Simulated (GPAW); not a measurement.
K2Se (Fm-3m), treated twice.

```xyz
3
Lattice="0.0000 3.8380 3.8380 3.8380 0.0000 3.8380 3.8380 3.8380 0.0000" Properties=species:S:1:pos:R:3 pbc="T T T"
K     1.9190    1.9190    1.9190
K     5.7570    5.7570    5.7570
Se    0.0000    0.0000    0.0000
```

The cell and positions come from the Crystallography Open Database and are kept as given unless a step says otherwise.

The first (GPAW, G0W0 on LDA, PAW, 2×2×2 mesh, 176 bands, screening to 78 eV, Godby-Needs plasmon pole) moved the gap on the mesh from 1.90 eV to 3.51 eV.

What gap does the second give (GPAW, one-shot HSE06 on LDA, PAW, 2×2×2 mesh, static)?

3.06 eV, that is −0.45 eV from the first. A hybrid holds a fixed share of exchange, and no screening is computed.

The 2×2×2 mesh is coarse for this cell, which bears on the long-range parts of exchange and screening.

Measured cost of this study's runs, whether or not they are used above (GPAW, K2Se, 3 atoms, cutoff 450 eV), on shared hosts:

| run | level | k-mesh | bands | screening cutoff | frequencies | hardware | wall time |
| --- | --- | --- | --- | --- | --- | --- | --- |
| SCF | LDA | 6×6×6 | – | – | – | 4 MPI ranks of Arm Neoverse V2 | 8.3 s |
| states at fixed density | LDA | 2×2×2 | 390 | – | – | 3 MPI ranks of Arm Neoverse V2 | 17 s |
| G0W0 | LDA | 2×2×2 | 176 | 78 eV | plasmon pole | 4 MPI ranks of Arm Neoverse V2 | 10 s |
| hybrid levels | HSE06 on LDA | 2×2×2 | – | – | – | 4 MPI ranks of Arm Neoverse V2 | 2.4 s |

Each time is that of one step. Some steps read the files of earlier runs, which need not all be listed here.

[Paths, hosts, dates, memory and timing lines, banners, echoed tables and standing remarks are left out of the program output.]

[Logs are printed without paths, hosts, clocks, repeated set-up lines and the standing remarks that a program may print on its own settings, such as how far it seeks lower states.]

[Runs of the session that timed out or met a known fault of the program may be left out.]

[Hosts, paths, dates, database ids (printed as entryN), source tags and the programs' standing remarks are cut or masked in the printed files.]
